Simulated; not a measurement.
# GaN (F-43m): Zn_Ga, q = 0

One charge state (0) of a substitutional impurity in GaN (F-43m), run in a cell of 54 host atoms with 1 Ga taken out and 1 Zn put in.

Main program and level: unnamed code; plane-wave PAW DFT, r2SCAN; relaxation and single points of a defect supercell.

### 1. The structure

The cell holds 54 atoms: 26 Ga, 27 N and 1 Zn. Its edges and angles: a = 9.542 Å, b = 9.542 Å, c = 9.542 Å, α = 60.0°, β = 60.0°, γ = 60.0°. It derives from GaN (space group F-43m). Nearest the centre at fractional (0.333, 0.667, 0.667): Zn35 at 0.00 Å, N30 at 1.95 Å, N18 at 1.95 Å, N34 at 1.95 Å, N36 at 1.95 Å, Ga33 at 3.18 Å, Ga51 at 3.18 Å, Ga29 at 3.18 Å.

As a file:

```xyz
54
Lattice="0.0000 6.7473 6.7473 6.7473 0.0000 6.7473 6.7473 6.7473 0.0000" Properties=species:S:1:pos:R:3 pbc="T T T"
Ga    0.0000    0.0000    0.0000
N     1.1245    1.1245    1.1245
Ga    2.2491    2.2491    0.0000
N     3.3736    3.3736    1.1245
Ga    4.4982    4.4982    0.0000
N     5.6227    5.6227    1.1245
Ga    2.2491    0.0000    2.2491
N     3.3736    1.1245    3.3736
Ga    4.4982    2.2491    2.2491
N     5.6227    3.3736    3.3736
Ga    6.7473    4.4982    2.2491
N     7.8718    5.6227    3.3736
Ga    4.4982    0.0000    4.4982
N     5.6227    1.1245    5.6227
Ga    6.7473    2.2491    4.4982
N     7.8718    3.3736    5.6227
Ga    8.9964    4.4982    4.4982
N    10.1209    5.6227    5.6227
Ga    0.0000    2.2491    2.2491
N     1.1245    3.3736    3.3736
Ga    2.2491    4.4982    2.2491
N     3.3736    5.6227    3.3736
Ga    4.4982    6.7473    2.2491
N     5.6227    7.8718    3.3736
Ga    2.2491    2.2491    4.4982
N     3.3736    3.3736    5.6227
Ga    4.4982    4.4982    4.4982
N     5.6227    5.6227    5.6227
Ga    6.7473    6.7473    4.4982
N     7.8718    7.8718    5.6227
Ga    4.4982    2.2491    6.7473
N     5.6227    3.3736    7.8718
Ga    6.7473    4.4982    6.7473
N     7.8718    5.6227    7.8718
Zn    8.9964    6.7473    6.7473
N    10.1209    7.8718    7.8718
Ga    0.0000    4.4982    4.4982
N     1.1245    5.6227    5.6227
Ga    2.2491    6.7473    4.4982
N     3.3736    7.8718    5.6227
Ga    4.4982    8.9964    4.4982
N     5.6227   10.1209    5.6227
Ga    2.2491    4.4982    6.7473
N     3.3736    5.6227    7.8718
Ga    4.4982    6.7473    6.7473
N     5.6227    7.8718    7.8718
Ga    6.7473    8.9964    6.7473
N     7.8718   10.1209    7.8718
Ga    4.4982    4.4982    8.9964
N     5.6227    5.6227   10.1209
Ga    6.7473    6.7473    8.9964
N     7.8718    7.8718   10.1209
Ga    8.9964    8.9964    8.9964
N    10.1209   10.1209   10.1209
```

Screening for the image-charge correction: ε∞ = 6.00, ε0 = 10.56, computed on the host (DFPT, PBEsol, on the r2SCAN cell), and a cell off the functional's own equilibrium shifts the ionic part.

The cell's shortest repeat is 9.5 Å.

Spin is on, and the cell's moment is fixed at 1 μB.

### 2. Relaxation, r2SCAN

Random displacements of about 0.05 Å break the site symmetry at the start, so that the relaxation can reach a distorted minimum if there is one. Forces are taken on a 2×2×2 shifted mesh. The electron count is odd, so at least one spin is unpaired; this run locks the moment at 1 μB.

Contents of q0_M1.relax/input.yaml:

```yaml
crystal:
  lattice:
    - [0.0, 6.74729083, 6.74729083]
    - [6.74729083, 0.0, 6.74729083]
    - [6.74729083, 6.74729083, 0.0]
  atoms:
    - { symbol: Ga, position: [0.0, 0.0, 0.0] }
    - { symbol: "N", position: [0.08333333, 0.08333333, 0.08333333] }
    - { symbol: Ga, position: [0.0, 0.0, 0.33333333] }
    - { symbol: "N", position: [0.08333333, 0.08333333, 0.41666667] }
    - { symbol: Ga, position: [0.0, 0.0, 0.66666667] }
    - { symbol: "N", position: [0.08333333, 0.08333333, 0.75] }
    - { symbol: Ga, position: [0.0, 0.33333333, 0.0] }
    - { symbol: "N", position: [0.08333333, 0.41666667, 0.08333333] }
    - { symbol: Ga, position: [0.0, 0.33333333, 0.33333333] }
    - { symbol: "N", position: [0.08333333, 0.41666667, 0.41666667] }
    - { symbol: Ga, position: [0.0, 0.33333333, 0.66666667] }
    - { symbol: "N", position: [0.08333333, 0.41666667, 0.75] }
    - { symbol: Ga, position: [0.0, 0.66666667, 0.0] }
    - { symbol: "N", position: [0.08333333, 0.75, 0.08333333] }
    - { symbol: Ga, position: [0.0, 0.66666667, 0.33333333] }
    - { symbol: "N", position: [0.08333333, 0.75, 0.41666667] }
    - { symbol: Ga, position: [0.0, 0.66666667, 0.66666667] }
    - { symbol: "N", position: [0.08333333, 0.75, 0.75] }
    - { symbol: Ga, position: [0.33333333, 0.0, 0.0] }
    - { symbol: "N", position: [0.41666667, 0.08333333, 0.08333333] }
    - { symbol: Ga, position: [0.33333333, 0.0, 0.33333333] }
    - { symbol: "N", position: [0.41666667, 0.08333333, 0.41666667] }
    - { symbol: Ga, position: [0.33333333, 0.0, 0.66666667] }
    - { symbol: "N", position: [0.41666667, 0.08333333, 0.75] }
    - { symbol: Ga, position: [0.33333333, 0.33333333, 0.0] }
    - { symbol: "N", position: [0.41666667, 0.41666667, 0.08333333] }
    - { symbol: Ga, position: [0.33333333, 0.33333333, 0.33333333] }
    - { symbol: "N", position: [0.41666667, 0.41666667, 0.41666667] }
    - { symbol: Ga, position: [0.33333333, 0.33333333, 0.66666667] }
    - { symbol: "N", position: [0.41666667, 0.41666667, 0.75] }
    - { symbol: Ga, position: [0.33333333, 0.66666667, 0.0] }
    - { symbol: "N", position: [0.41666667, 0.75, 0.08333333] }
    - { symbol: Ga, position: [0.33333333, 0.66666667, 0.33333333] }
    - { symbol: "N", position: [0.41666667, 0.75, 0.41666667] }
    - { symbol: Zn, position: [0.33333333, 0.66666667, 0.66666667] }
    - { symbol: "N", position: [0.41666667, 0.75, 0.75] }
    - { symbol: Ga, position: [0.66666667, 0.0, 0.0] }
    - { symbol: "N", position: [0.75, 0.08333333, 0.08333333] }
    - { symbol: Ga, position: [0.66666667, 0.0, 0.33333333] }
    - { symbol: "N", position: [0.75, 0.08333333, 0.41666667] }
    - { symbol: Ga, position: [0.66666667, 0.0, 0.66666667] }
    - { symbol: "N", position: [0.75, 0.08333333, 0.75] }
    - { symbol: Ga, position: [0.66666667, 0.33333333, 0.0] }
    - { symbol: "N", position: [0.75, 0.41666667, 0.08333333] }
    - { symbol: Ga, position: [0.66666667, 0.33333333, 0.33333333] }
    - { symbol: "N", position: [0.75, 0.41666667, 0.41666667] }
    - { symbol: Ga, position: [0.66666667, 0.33333333, 0.66666667] }
    - { symbol: "N", position: [0.75, 0.41666667, 0.75] }
    - { symbol: Ga, position: [0.66666667, 0.66666667, 0.0] }
    - { symbol: "N", position: [0.75, 0.75, 0.08333333] }
    - { symbol: Ga, position: [0.66666667, 0.66666667, 0.33333333] }
    - { symbol: "N", position: [0.75, 0.75, 0.41666667] }
    - { symbol: Ga, position: [0.66666667, 0.66666667, 0.66666667] }
    - { symbol: "N", position: [0.75, 0.75, 0.75] }
  host:
    repeats: [3, 3, 3]
    atoms:
      - { symbol: Ga, position: [0.0, 0.0, 0.0] }
      - { symbol: "N", position: [0.25, 0.25, 0.25] }
basis:
  ecutwfc: 500
  xc_grid: 2
hamiltonian:
  xc: r2scan
  pseudopotentials: { kind: paw, paw: { folder: soft_1 } }
kpoints:
  mp_grid: { grid: [2, 2, 2], shift: [0.5, 0.5, 0.5] }
magnetization:
  spin_polarized: true
  initial_magnetization: 1
  spin_locking: { lock_magnetization: hard }
scf:
  occupations: { method: fixed }
  max_iter: 80
output:
  forces: true
  charged_corrections:
    epsilon: 6.0
    static_epsilon: 10.56
    defect_position: [0.333333, 0.666667, 0.666667]
relax:
  f_tol: 0.02
  max_steps: 80
  random_displacement: { amplitude: 0.05, seed: 4349 }
checkpoint:
  write: "../q0_M1.relax.run"
  compress: false
  write_wavefunctions: true
  write_every: 100000
```

Started as:

```sh
$ dft run input.yaml --threads 4 --pin off --max-ram 15073MiB --backend cpu --events-out ev --progress --plain --runs-dir out
```

Numbers of over 12 decimals in the logs are rounded to 6 here.

What it wrote:

```text
[... repeated set-up lines and file paths are left out, and long positions are rounded to six places ...]
Warning: This run holds its total moment fixed (magnetization.spin_locking.lock_magnetization: hard) and mixes its density by anderson or broyden (scf.mixing.algorithm, typed or taken by auto). [...]
Engine: dft, aarch64-unknown-linux-gnu
Pseudopotentials: kind: paw
Pseudopotential: Ga, paw, valence charge 13, recommended cutoff 500 eV (meta_gga), soft_1/Ga.paw
Pseudopotential: N, paw, valence charge 5, recommended cutoff 500 eV (meta_gga), soft_1/N.paw
Pseudopotential: Zn, paw, valence charge 12, recommended cutoff 500 eV (meta_gga), soft_1/Zn.paw
Functional definition: r2SCAN
  parameter k0 = 0.174
  parameter k1 = 0.065
  parameter a1 = 4.9479
  exchange = r2scan_x(k0 = k0, k1 = k1, a1 = a1)
  correlation = r2scan_c
Crystal: 54 atoms, lattice volume = 614.353 Å³
Basis set: ecut = 500 eV, 15593 PW (Γ), exchange–correlation on 144×144×144 points (8 copies of the dense FFT grid, shifted against one another)
Bands: 297, of which v1, the nominal top of the filled ones, is band 243 counted from 1 (242 counted from 0)
Symmetry: 1 space group operations
k-points: 4 of 8 (time reversal used)
Non-local potential: Ga, projectors of the file, l = 0: 2, l = 1: 2, l = 2: 3, l = 3: 1
Non-local potential: N, projectors of the file, l = 0: 2, l = 1: 2, l = 2: 1
Non-local potential: Zn, projectors of the file, l = 0: 2, l = 1: 2, l = 2: 3, l = 3: 1
PAW form: soft (Blöchl's): semilocal exchange-correlation on the pseudo side does not see the compensation charge
PAW frozen core: Ga, regenerated for the run's functional (the file was generated under x = pbe(κ = 0.804, μ = 0.219515), c = pbe(β = 0.066725))
PAW frozen core: N, regenerated for the run's functional (the file was generated under x = pbe(κ = 0.804, μ = 0.219515), c = pbe(β = 0.066725))
PAW frozen core: Zn, regenerated for the run's functional (the file was generated under x = pbe(κ = 0.804, μ = 0.219515), c = pbe(β = 0.066725))
PAW one-centre angular grid: Ga, 590 points (default); XC on 160 Gauss nodes
PAW one-centre angular grid: N, 302 points (default); XC on 160 Gauss nodes
PAW one-centre angular grid: Zn, 590 points (default); XC on 160 Gauss nodes
Initial density: superposition of atomic densities (chi_scale 0.1, normalization cell, long waves kept (reshape's long-wave potential 0.07 eV rms))
Starting moments: Σ|m| = 1 μB on 54 of 54 sites
Initial wavefunctions: pseudopotential atomic-orbital guess
Functional: x = r2scan, c = r2scan; τ floored in thin density (d = 2e-4 eV/Å³)
SCF iter   1: F=—  HF=-112305.989754 eV  |F-HF|=—  |Δ(HF+E_count)|=         —  Δρ=5.73e-2 (↑5.69e-2 ↓5.73e-2)  dr2=6.44e1  dr2_τ=1.88e0  dr2_m=6.41e-2  M=1.000 μB ∫|m|=1.040 μB  β_m=1.20  ethr=3.10e-3  ⟨swp⟩=4.0  Hψ=6478  notcnv=0  defer=402
preconditioner: auto → Resta (q_TF=auto, 2.623 Å⁻¹)  ε∞=4.5  [insulator: Δε(μ)=0.044 eV  Ē_g=17.694 eV  n_scr=168 (ndim 8)  ℏωp=33.0 eV  f_vac=0.000  ε∞_Penn≈4.5]
spin=Collinear: Resta preconditioning applied to the charge; magnetization (m = ρ↑ − ρ↓) channel mixes plain (no charge-response kernel on spin).
SCF iter   2: F=—  HF=-112295.425481 eV  |F-HF|=—  |Δ(HF+E_count)|=    1.06e1  Δρ=3.66e-2 (↑3.66e-2 ↓3.60e-2)  dr2=2.31e1  dr2_τ=9.27e-2  dr2_m=2.19e-3  M=1.000 μB ∫|m|=1.200 μB  β_m=1.20  ethr=3.10e-3  ⟨swp⟩=2.0  Hψ=4183  notcnv=0  defer=405  κ⁻¹=1.0e0(r=1)
SCF iter   3: F=—  HF=-112293.673094 eV  |F-HF|=—  |Δ(HF+E_count)|=    1.75e0  Δρ=1.69e-2 (↑1.63e-2 ↓1.69e-2)  dr2=3.70e0  dr2_τ=2.20e-2  dr2_m=2.25e-3  M=1.000 μB ∫|m|=1.240 μB  β_m=1.20  ethr=3.10e-3  ⟨swp⟩=2.0  Hψ=3927  notcnv=0  defer=405  κ⁻¹=7.7e-2(r=2)
SCF iter   4: F=—  HF=-112293.671073 eV  |F-HF|=—  |Δ(HF+E_count)|=   2.02e-3  Δρ=9.29e-3 (↑9.29e-3 ↓9.09e-3)  dr2=1.15e0  dr2_τ=1.14e-2  dr2_m=3.44e-4  M=1.000 μB ∫|m|=1.212 μB  β_m=1.20  ethr=7.63e-4  ⟨swp⟩=2.0  Hψ=2609  notcnv=0  defer=419  κ⁻¹=1.0e-2(r=3)
SCF iter   5: F=—  HF=-112293.616095 eV  |F-HF|=—  |Δ(HF+E_count)|=   5.50e-2  Δρ=2.41e-3 (↑2.41e-3 ↓2.19e-3)  dr2=5.98e-2  dr2_τ=4.83e-4  dr2_m=1.31e-3  M=1.000 μB ∫|m|=1.200 μB  β_m=1.20  ethr=2.38e-4  ⟨swp⟩=3.0  Hψ=3917  notcnv=0  defer=419  κ⁻¹=4.6e-4(r=4)
SCF iter   6: F=—  HF=-112293.641133 eV  |F-HF|=—  |Δ(HF+E_count)|=   2.50e-2  Δρ=1.85e-3 (↑1.76e-3 ↓1.85e-3)  dr2=3.43e-2  dr2_τ=2.11e-4  dr2_m=7.48e-5  M=1.000 μB ∫|m|=1.208 μB  β_m=1.20  ethr=1.23e-5  ⟨swp⟩=2.0  Hψ=2650  notcnv=0  defer=420  κ⁻¹=2.3e-4(r=5)
SCF iter   7: F=—  HF=-112293.666905 eV  |F-HF|=—  |Δ(HF+E_count)|=   2.58e-2  Δρ=6.49e-4 (↑6.49e-4 ↓6.48e-4)  dr2=5.44e-3  dr2_τ=5.16e-5  dr2_m=2.34e-4  M=1.000 μB ∫|m|=1.216 μB  β_m=1.20  ethr=7.08e-6  ⟨swp⟩=2.0  Hψ=3767  notcnv=0  defer=420  κ⁻¹=6.0e-5(r=6)
SCF iter   8: F=—  HF=-112293.668138 eV  |F-HF|=—  |Δ(HF+E_count)|=   1.23e-3  Δρ=3.21e-4 (↑2.42e-4 ↓3.21e-4)  dr2=1.27e-3  dr2_τ=1.03e-5  dr2_m=2.55e-5  M=1.000 μB ∫|m|=1.212 μB  β_m=1.20  ethr=1.12e-6  ⟨swp⟩=2.0  Hψ=4007  notcnv=0  defer=420  κ⁻¹=4.9e-5(r=7)
SCF iter   9: F=—  HF=-112293.668052 eV  |F-HF|=—  |Δ(HF+E_count)|=   8.52e-5  Δρ=1.19e-4 (↑1.18e-4 ↓1.19e-4)  dr2=1.43e-4  dr2_τ=1.76e-6  dr2_m=2.42e-6  M=1.000 μB ∫|m|=1.210 μB  β_m=1.20  ethr=2.61e-7  ⟨swp⟩=2.0  Hψ=3190  notcnv=0  defer=420  κ⁻¹=3.3e-6(r=8)
[...]
relax step   5: F+E_penalty+E_count = -112294.95744674 eV  Δ(F+E_penalty+E_count) = -8.073e-4 eV  max|allowed force component| = 1.932e-2 eV/Å  Δτ_max = 0.0054 Å  (9 SCF iters, accepted)
relax step   6: F+E_penalty+E_count = -112294.95754147 eV  Δ(F+E_penalty+E_count) = -9.473e-5 eV  max|allowed force component| = 4.478e-3 eV/Å  Δτ_max = 0.0027 Å  (8 SCF iters, accepted)
relax step   7: F+E_penalty+E_count = -112294.95754698 eV  Δ(F+E_penalty+E_count) = -5.508e-6 eV  max|allowed force component| = 1.018e-3 eV/Å  Δτ_max = 0.0005 Å  (6 SCF iters, accepted)
relax step   8: F+E_penalty+E_count = -112294.95754729 eV  Δ(F+E_penalty+E_count) = -3.136e-7 eV  max|allowed force component| = 5.527e-4 eV/Å  Δτ_max = 0.0001 Å  (5 SCF iters, accepted)
[...]
relax step   9: F+E_penalty+E_count = -112294.95754745 eV  Δ(F+E_penalty+E_count) = -1.596e-7 eV  max|allowed force component| = 5.345e-4 eV/Å  Δτ_max = 0.0001 Å  (5 SCF iters, accepted)
NSCF: frozen V_eff on 4 k-points
the band table was solved once a step of the walk had ended and its energy, with any forces and stress, was formed, with the checks that follow a solve (9293 applications of the Hamiltonian). They found nothing against the state; [...]
iter 1 solved again at ethr=1.86e-12 eV; its pass at ethr=3.10e-3 eV (dr2=9.00e-9 eV) is discarded
SCF iter   1: F=—  HF=-112294.957547 eV  |F-HF|=—  |Δ(HF+E_count)|=         —  Δρ=9.30e-7 (↑7.01e-7 ↓9.30e-7)  dr2=8.97e-9  dr2_τ=7.27e-11  dr2_m=3.71e-10  M=1.000 μB ∫|m|=1.218 μB  β_m=1.20  ethr=1.86e-12  ⟨swp⟩=2.0  Hψ=7917  notcnv=0
SCF iter   2: F=-112294.957547 eV  HF=-112294.957547 eV  |F-HF|=1.62e-9  |Δ(HF+E_count)|=  3.06e-10  Δρ=7.67e-7 (↑5.68e-7 ↓7.67e-7)  dr2=7.44e-9  dr2_τ=2.15e-11  dr2_m=1.61e-10  M=1.000 μB ∫|m|=1.218 μB  ethr=1.85e-12  ⟨swp⟩=2.0  Hψ=4348  notcnv=0
SCF 10 converged in 2 iterations: F = -112294.957547 eV  dr2 = 7.44e-9
NSCF: frozen V_eff on 4 k-points
the band table was solved once a step of the walk had ended and its energy, with any forces and stress, was formed, with the checks that follow a solve (7198 applications of the Hamiltonian). They found nothing against the state; [...]
SCF converged after 2 iterations
Stability not checked: this state was not tested for a lower state beside it, because the mixer in use, unlike msr1, does not test its closes by its own steps (another_mixer; see scf.mixing.algorithm and scf.lower_state_search)
Magnetization: 1.0000 μB (243.0000 up, 242.0000 down)
Absolute magnetization: 1.2204 μB (∫|ρ↑−ρ↓|, with the PAW one-centre terms)
Spin contamination: 0.0029 ħ² per cell (⟨S²⟩ above its minimum at these occupations)
Per-site moments (μB) at R_I (Å): [(0.000171108, 0.803374), (0.0074338, 0.803834), (0.000154346, 0.803056), [... 51 left out ...]
Free energy (F): -112294.957547 eV
Harris-Foulkes:  -112294.957547 eV  (|F-HF|=1.62e-9)
Internal energy: -112294.957547 eV  (E = F + TS)
E sigma→0 (E₀):  -112294.957547 eV
Fermi energy:    9.530761 (↑ 9.367166, ↓ 9.530761) eV
--- Per-component energies (eV) ---
  E_band       = -360.797974
  E_kinetic    = 6525.735526
  E_local      = -38780.173116  (includes V_loc(G=0)·N_el)
  E_nonlocal   = -517.865432
  E_hartree    = 24094.020768
  E_xc         = -3140.430297
  E_vxc        = -3774.689166  (∫ρ·V_xc dr)
  E_paw        = -57720.176789  (= ΣΔE_a)
  E_vpaw       = -12207.969040  (= ΣTr[D̂ρ^β])
  E_aug_tail   = 0.000519  (compensation charges beyond the density's cutoff)
  E_vtau       = 206.121214  (kinetic-family band-sum trace: ∫τ·v_τ [+ j·A + Jᵃ·Aᵃ] dr)
  E_ewald      = -42738.108161
  E_core_change = -17.960565  (= ΣΔE_core)
  E_smearing   = -0.000000  (= −TS)
  E_closure    = -0.000000  (closes the sum)
  Σ components = -112294.957547   (vs F -112294.957547, Δ=0.00e0)
--- Forces (eV/Å), atoms counted from 1 ---
  atom   1  Ga     0.00005152    -0.00024678    -0.00016258
  atom   2  N     -0.00003089    -0.00009812    -0.00011677
  [... 14 atoms left out ...]
  atom  17  Ga     0.00029265    -0.00004873    -0.00023722
  atom  18  N     -0.00019891    -0.00007363     0.00015110
  [... 6 atoms left out ...]
  atom  25  Ga     0.00039001    -0.00020205    -0.00011553
  [... 3 atoms left out ...]
  atom  29  Ga    -0.00007243    -0.00008185    -0.00026612
  atom  30  N     -0.00043536    -0.00012104     0.00017645
  [... 2 atoms left out ...]
  atom  33  Ga    -0.00012442    -0.00021385    -0.00027892
  atom  34  N     -0.00048843    -0.00006998     0.00015588
  atom  35  Zn     0.00051952    -0.00003255    -0.00053684
  atom  36  N     -0.00029995    -0.00024246    -0.00007375
  [... 10 atoms left out ...]
  atom  47  Ga     0.00003177    -0.00009089    -0.00031057
  [... 7 atoms left out ...]
  max |Σ_I F_I| component: 7.95e-3 eV/Å
--- Band table (eV; the first three rows and the last of 8) ---
  k-point 0 ↑: bands = ["-7.3294", "-6.8555", "-6.6623", "-6.6619", [... 289 left out ...] "18.7690", "18.8687", "19.0248", "20.1257"]
  k-point 1 ↑: bands = ["-7.1437", "-6.9807", "-6.8367", "-6.7363", [... 289 left out ...] "18.4379", "18.7815", "19.1806", "19.3432"]
  [... further k-points left out ...]
--- Relaxed structure (9 steps of the walk, 9 accepted, 0 SCFs on fresh bases) ---
  F+E_penalty+E_count = -112294.95754745 eV   max|allowed force component| = 5.345e-4 eV/Å
  atoms:
    - { symbol: Ga, position: [0.001288, -0.000132, 6.853902613379636e-5] }
    - { symbol: N, position: [0.084489, 0.083390, 0.083462] }
    [... 14 atoms left out ...]
    - { symbol: Ga, position: [0.001254, 0.666883, 0.666949] }
    - { symbol: N, position: [0.076832, 0.751757, 0.752670] }
    [... 6 atoms left out ...]
    - { symbol: Ga, position: [0.334075, 0.334496, -0.000255] }
    [... 3 atoms left out ...]
    - { symbol: Ga, position: [0.334355, 0.333572, 0.666720] }
    - { symbol: N, position: [0.419974, 0.408551, 0.752478] }
    [... 2 atoms left out ...]
    - { symbol: Ga, position: [0.334634, 0.666932, 0.333607] }
    - { symbol: N, position: [0.420217, 0.751808, 0.409283] }
    - { symbol: Zn, position: [0.334891, 0.668206, 0.667043] }
    - { symbol: N, position: [0.419940, 0.752064, 0.752334] }
    [... 10 atoms left out ...]
    - { symbol: Ga, position: [0.667341, 0.334592, 0.666408] }
    [... 7 atoms left out ...]
```

Wall time 22 min (4 threads of Arm Neoverse V1, shared host); peak memory 5.9 GiB.

Step by step:

```csv
step,energy less that of the first step (eV),largest force component (eV/Å)
1,0.0000,1.6221
2,-0.9293,0.8099
3,-1.2801,0.2048
4,-1.2881,0.0679
5,-1.2889,0.0193
6,-1.2890,0.0045
7,-1.2890,0.0010
8,-1.2890,0.0006
9,-1.2890,0.0005
```

The atoms that moved most (Å, from the sites as typed, ahead of the random displacement, the mean shift of all atoms taken out):

```csv
atom,dx,dy,dz,length
N30,-0.039,0.031,-0.040,0.064
N18,0.029,-0.034,-0.040,0.060
N34,-0.039,-0.034,0.028,0.059
N36,0.028,0.030,0.028,0.050
Zn35,0.012,0.005,0.013,0.018
Ga31,-0.004,-0.006,0.010,0.012
Ga53,0.010,-0.006,-0.003,0.012
Ga23,-0.005,0.009,-0.004,0.011
```

The largest force component ends at 0.0005 eV/Å, within the tolerance of 0.02 eV/Å. The energy fell by 1.29 eV, counted from the randomly displaced start.

Neighbours of Zn35 at the end:

```csv
atom,distance (Å)
N36,1.980
N34,2.008
N18,2.011
N30,2.023
Ga23,3.157
Ga53,3.162
Ga31,3.163
Ga21,3.166
Ga5,3.167
Ga51,3.174
Ga13,3.176
Ga47,3.178
Ga25,3.180
Ga33,3.189
Ga17,3.190
Ga29,3.197
```

(Part 1 of 2 ends here.)

[Logs are printed without paths, hosts, clocks, repeated set-up lines and the standing remarks that a program may print on its own settings, such as how far it seeks lower states.]

[Hosts, paths, dates, database ids (printed as entryN), source tags and the programs' standing remarks are cut or masked in the printed files.]

[A defect's name tells the site on which it was built; relaxed atoms can leave that site.]

[For some hosts the program warned that the k-mesh of the response run may be too coarse for force constants and the static dielectric constant; such warnings are not shown here.]
